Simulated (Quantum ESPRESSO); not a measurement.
**Magnetic state of Te2Mo from several starts**

Aim: find out which collinear order of Te2Mo costs least.

Program: Quantum ESPRESSO 7.5. Level of theory: PBEsol with U = 2 eV on Mo d (ortho-atomic projectors); plane waves with GBRV 1.5 PBEsol potentials, no spin-orbit coupling. Results are calculated unless marked as measured.

## (1) The starting structure

The structure is hexagonal, space group P6_3/mmc (No. 194). Conventional cell: a = 3.518 Å, b = 3.518 Å, c = 13.974 Å, α = 90.00°, β = 90.00°, γ = 120.00°. Nearest to Te lie 3 Mo at 2.72 Å. Nearest to Mo lie 6 Te at 2.72 Å. Farther neighbours and most contacts between anions are not listed.

The cell comes from the Crystallography Open Database.

## (2) Run 1 (ferro ++)

The signs are those of the starting moments on the seeded atoms, the atoms that are given a moment.

Input file pw.in:

```
&CONTROL
  calculation = 'scf'
  prefix = 'pwscf'
  outdir = './tmp'
  pseudo_dir = './pseudo'
  disk_io = 'nowf'
/
&SYSTEM
  ibrav = 0
  celldm(1) = 8
  nat = 6
  ntyp = 2
  ecutwfc = 40
  ecutrho = 280
  nbnd = 38
  occupations = 'smearing'
  smearing = 'fd'
  degauss = 0.00367493
  nspin = 2
  starting_magnetization(1) = 0
  starting_magnetization(2) = 0.1429
/
&ELECTRONS
  conv_thr = 1.2d-08
  electron_maxstep = 150
  mixing_beta = 0.3
/
ATOMIC_SPECIES
Te    127.6000 te_pbesol_v1.uspp.F.UPF
Mo     95.9500 mo_pbesol_v1.uspp.F.UPF
CELL_PARAMETERS alat
   0.8310543064573    0.0000000000000    0.0000000000000
  -0.4155271532286    0.7197141413178    0.0000000000000
   0.0000000000000    0.0000000000000    3.3007846218838
ATOMIC_POSITIONS crystal
Te      0.3333333333    0.6666666667    0.6210000000
Te      0.6666666667    0.3333333333    0.1210000000
Te      0.3333333333    0.6666666667    0.8790000000
Te      0.6666666667    0.3333333333    0.3790000000
Mo      0.3333333333    0.6666666667    0.2500000000
Mo      0.6666666667    0.3333333333    0.7500000000
K_POINTS automatic
10 10 2 0 0 0
HUBBARD {ortho-atomic}
U Mo-4d 2.0000
```

Started as:

```console
$ OMP_NUM_THREADS=1 mpirun -n 4 pw.x -nk 4 -in pw.in > pw.out
```

What it wrote:

```text
Program PWSCF v.7.5 starts

     Message from routine setup:
     using ibrav=0 with symmetry is DISCOURAGED, use correct ibrav instead

     K-points division:     npool     =       4
     Subspace diagonalization in iterative solution of the eigenvalue problem:

     G-vector sticks info
     --------------------
     sticks:   dense  smooth     PW     G-vecs:    dense   smooth      PW
     Sum         847     499    151                80031    34661    5669

     Using Slab Decomposition

     bravais-lattice index     =            0
     lattice parameter (alat)  =       8.0000  a.u.
     unit-cell volume          =    1010.8264 (a.u.)^3
     number of atoms/cell      =            6
     number of atomic types    =            2
     number of electrons       =        52.00
     number of Kohn-Sham states=           38
     kinetic-energy cutoff     =      40.0000  Ry
     charge density cutoff     =     280.0000  Ry
     scf convergence threshold =      1.2E-08
     mixing beta               =       0.3000
     number of iterations used =            8  plain     mixing
     Exchange-correlation= SLA  PW   PSX  PSC
                           (   1   4  10   8   0   0   0)
     Hubbard projectors: ortho-atomic
     Hubbard parameters of DFT+U (Dudarev formulation) in eV:
     U(Mo-4d) =  2.0000

     Internal variables: lda_plus_u =T, lda_plus_u_kind = 0

     Internal variables: orbital_resolved =F, hub_pot_fix =F, apply_U = F

     celldm(1)=   8.000000  celldm(2)=   0.000000  celldm(3)=   0.000000
     celldm(4)=   0.000000  celldm(5)=   0.000000  celldm(6)=   0.000000

     crystal axes: (cart. coord. in units of alat)
               a(1) = (   0.831054   0.000000   0.000000 )
               a(2) = (  -0.415527   0.719714   0.000000 )
               a(3) = (   0.000000   0.000000   3.300785 )

     reciprocal axes: (cart. coord. in units 2 pi/alat)
               b(1) = (  1.203291  0.694720 -0.000000 )
               b(2) = (  0.000000  1.389441  0.000000 )
               b(3) = (  0.000000 -0.000000  0.302958 )

     PseudoPot. # 1 for Te read from file:
     te_pbesol_v1.uspp.F.UPF
     Pseudo is Ultrasoft + core correction, Zval =  6.0
     Generated by new atomic code, or converted to UPF format
     Using radial grid of  891 points,  5 beta functions with:
                l(1) =   0
                l(2) =   0
                l(3) =   1
                l(4) =   1
                l(5) =   2
     Q(r) pseudized with  6 coefficients,  rinner =    1.800   1.800   1.800
                                                       1.800   1.800

     PseudoPot. # 2 for Mo read from file:
     mo_pbesol_v1.uspp.F.UPF
     Pseudo is Ultrasoft + core correction, Zval = 14.0
     Generated by new atomic code, or converted to UPF format
     Using radial grid of  889 points,  6 beta functions with:
                l(1) =   0
                l(2) =   0
                l(3) =   1
                l(4) =   1
                l(5) =   2
                l(6) =   2
     Q(r) pseudized with  6 coefficients,  rinner =    1.000   1.000   1.000
                                                       1.000   1.000

     atomic species   valence    mass     pseudopotential
     Te                6.00   127.60000     Te( 1.00)
     Mo               14.00    95.95000     Mo( 1.00)

     Starting magnetic structure
     atomic species   magnetization
     Te              0.000
     Mo              0.143

     24 Sym. Ops., with inversion, found (12 have fractional translation)

   Cartesian axes

     site n.     atom                  positions (alat units)
         1        Te     tau(   1) = (  -0.0000000   0.4798094   2.0497873  )
         2        Te     tau(   2) = (   0.4155272   0.2399047   0.3993949  )
         3        Te     tau(   3) = (  -0.0000000   0.4798094   2.9013897  )
         4        Te     tau(   4) = (   0.4155272   0.2399047   1.2509974  )
         5        Mo     tau(   5) = (  -0.0000000   0.4798094   0.8251962  )
         6        Mo     tau(   6) = (   0.4155272   0.2399047   2.4755885  )

     number of k points=    28  Fermi-Dirac smearing, width (Ry)=  0.0037
                       cart. coord. in units 2pi/alat
        k(    1) = (   0.0000000   0.0000000   0.0000000), wk =   0.0050000
        k(    2) = (   0.0000000   0.0000000  -0.1514791), wk =   0.0050000
        k(    3) = (   0.0000000   0.1389441   0.0000000), wk =   0.0300000
        k(    4) = (   0.0000000   0.1389441  -0.1514791), wk =   0.0300000
        k(    5) = (   0.0000000   0.2778881   0.0000000), wk =   0.0300000
        [... 23 further k-points ...]

     Dense  grid:    80031 G-vectors     FFT dimensions: (  36,  36, 144)

     Smooth grid:    34661 G-vectors     FFT dimensions: (  27,  27, 108)

     Generating pointlists ...
     new r_m :   0.2646 (alat units)  2.1170 (a.u.) for type    1
     new r_m :   0.2646 (alat units)  2.1170 (a.u.) for type    2

     Initial potential from superposition of free atoms

     starting charge      51.9973, renormalised to      52.0000

     STARTING HUBBARD OCCUPATIONS:

     =================== HUBBARD OCCUPATIONS ===================
     ------------------------ ATOM    5 ------------------------
     Tr[ns(  5)] (up, down, total) =   4.00000  0.00000  4.00000
     Atomic magnetic moment for atom   5 =   4.00000
     [... lines left out ...]
     ------------------------ ATOM    6 ------------------------
     Tr[ns(  6)] (up, down, total) =   4.00000  0.00000  4.00000
     Atomic magnetic moment for atom   6 =   4.00000
     [... lines left out ...]
     Number of occupied Hubbard levels =    8.0000

     Atomic wfc used for Hubbard projectors are orthogonalized

     Starting wfcs are   42 randomized atomic wfcs

     Self-consistent Calculation

     iteration #  1     ecut=    40.00 Ry     beta= 0.30
     Davidson diagonalization with overlap
     ethr =  1.00E-02,  avg # of iterations =  4.2

     =================== HUBBARD OCCUPATIONS ===================
     ------------------------ ATOM    5 ------------------------
     Tr[ns(  5)] (up, down, total) =   3.77500  2.23293  6.00793
     Atomic magnetic moment for atom   5 =   1.54207
     [... lines left out ...]
     ------------------------ ATOM    6 ------------------------
     Tr[ns(  6)] (up, down, total) =   3.77500  2.23293  6.00793
     Atomic magnetic moment for atom   6 =   1.54207
     [... lines left out ...]
     Number of occupied Hubbard levels =   12.0159

     total energy              =    -383.73446364 Ry
     estimated scf accuracy    <       1.05130450 Ry

     total magnetization       =     1.76 Bohr mag/cell
     absolute magnetization    =     4.09 Bohr mag/cell

     iteration #  2     ecut=    40.00 Ry     beta= 0.30
     Davidson diagonalization with overlap
     ethr =  2.02E-03,  avg # of iterations =  2.9

     negative rho (up, down):  0.000E+00 3.688E-06

     total energy              =    -383.95338107 Ry
     estimated scf accuracy    <       1.59436315 Ry

     total magnetization       =     0.47 Bohr mag/cell
     absolute magnetization    =     1.87 Bohr mag/cell

     iteration #  3     ecut=    40.00 Ry     beta= 0.30
     Davidson diagonalization with overlap
     ethr =  2.02E-03,  avg # of iterations =  1.3

     negative rho (up, down):  0.000E+00 2.474E-05

     total energy              =    -384.12172466 Ry
     estimated scf accuracy    <       0.05826212 Ry

     total magnetization       =     0.34 Bohr mag/cell
     absolute magnetization    =     2.13 Bohr mag/cell

     [... further iterations left out ...]

     iteration # 11     ecut=    40.00 Ry     beta= 0.30
     Davidson diagonalization with overlap
     ethr =  5.95E-09,  avg # of iterations =  2.0

     total energy              =    -384.16253738 Ry
     estimated scf accuracy    <       0.00000077 Ry

     total magnetization       =    -0.00 Bohr mag/cell
     absolute magnetization    =     0.01 Bohr mag/cell

     iteration # 12     ecut=    40.00 Ry     beta= 0.30
     Davidson diagonalization with overlap
     ethr =  1.48E-09,  avg # of iterations =  2.4

     total energy              =    -384.16253838 Ry
     estimated scf accuracy    <       0.00000020 Ry

     total magnetization       =     0.00 Bohr mag/cell
     absolute magnetization    =     0.00 Bohr mag/cell

     iteration # 13     ecut=    40.00 Ry     beta= 0.30
     Davidson diagonalization with overlap
     ethr =  3.93E-10,  avg # of iterations =  2.0

     total energy              =    -384.16253866 Ry
     estimated scf accuracy    <       0.00000006 Ry

     total magnetization       =     0.00 Bohr mag/cell
     absolute magnetization    =     0.00 Bohr mag/cell

     iteration # 14     ecut=    40.00 Ry     beta= 0.30
     Davidson diagonalization with overlap
     ethr =  1.23E-10,  avg # of iterations =  2.0

     Magnetic moment per site  (integrated on atomic sphere of radius R)
     atom   1 (R=0.265)  charge=  3.2266  magn= -0.0001
     atom   2 (R=0.265)  charge=  3.2266  magn= -0.0001
     atom   3 (R=0.265)  charge=  3.2266  magn= -0.0001
     atom   4 (R=0.265)  charge=  3.2266  magn= -0.0001
     atom   5 (R=0.265)  charge= 11.6589  magn=  0.0002
     atom   6 (R=0.265)  charge= 11.6589  magn=  0.0002

     End of self-consistent calculation

     =================== HUBBARD OCCUPATIONS ===================
     ------------------------ ATOM    5 ------------------------
     Tr[ns(  5)] (up, down, total) =   2.64092  2.64070  5.28162
     Atomic magnetic moment for atom   5 =   0.00022
     [... lines left out ...]
     ------------------------ ATOM    6 ------------------------
     Tr[ns(  6)] (up, down, total) =   2.64092  2.64070  5.28162
     Atomic magnetic moment for atom   6 =   0.00022
     [... lines left out ...]
     Number of occupied Hubbard levels =   10.5632

     [... lines left out ...]
     the Fermi energy is    10.2473 ev

!    total energy              =    -384.16253873 Ry
     estimated scf accuracy    <       0.00000001 Ry
     smearing contrib. (-TS)   =      -0.00000446 Ry
     internal energy E=F+TS    =    -384.16253427 Ry

     The total energy is F=E-TS. E is the sum of the following terms:
     one-electron contribution =    -188.60446044 Ry
     hartree contribution      =     115.13977555 Ry
     xc contribution           =     -96.09878366 Ry
     ewald contribution        =    -214.96522215 Ry
     Hubbard energy            =       0.36615643 Ry

     total magnetization       =     0.00 Bohr mag/cell
     absolute magnetization    =     0.00 Bohr mag/cell

     convergence has been achieved in  14 iterations

=------------------------------------------------------------------------------=
   JOB DONE.
=------------------------------------------------------------------------------=
```

Run time: 2.5 min. Hardware: 4 MPI ranks of Intel Xeon at 2.50GHz (Skylake/Cascade Lake), shared host; peak memory 0.95 GiB.

Spin moment in the atom's sphere by atom:

| atom | spin moment in the atom's sphere (μB) |
| --- | --- |
| Te1 | -0.0001 |
| Te2 | -0.0001 |
| Te3 | -0.0001 |
| Te4 | -0.0001 |
| Mo5 | 0.0002 |
| Mo6 | 0.0002 |

This step gave:

```
smearing term TS       : 6.06e-5 eV
magnetization          : 0 μB
absolute magnetization : 0 μB
final state            : non-magnetic
```

[end of part 1 of 2]

[Logs and program files are shortened in this print: banners, set-up blocks, solver, clock and traceback lines can be left out without a mark of their own.]

[Logs are printed without paths, hosts, clocks, repeated set-up lines and the standing remarks that a program may print on its own settings, such as how far it seeks lower states.]

[Hosts, paths, dates, database ids (printed as entryN), source tags and the programs' standing remarks are cut or masked in the printed files.]

[Where a cell is said to come from a database of computed structures, the database is the Materials Project.]
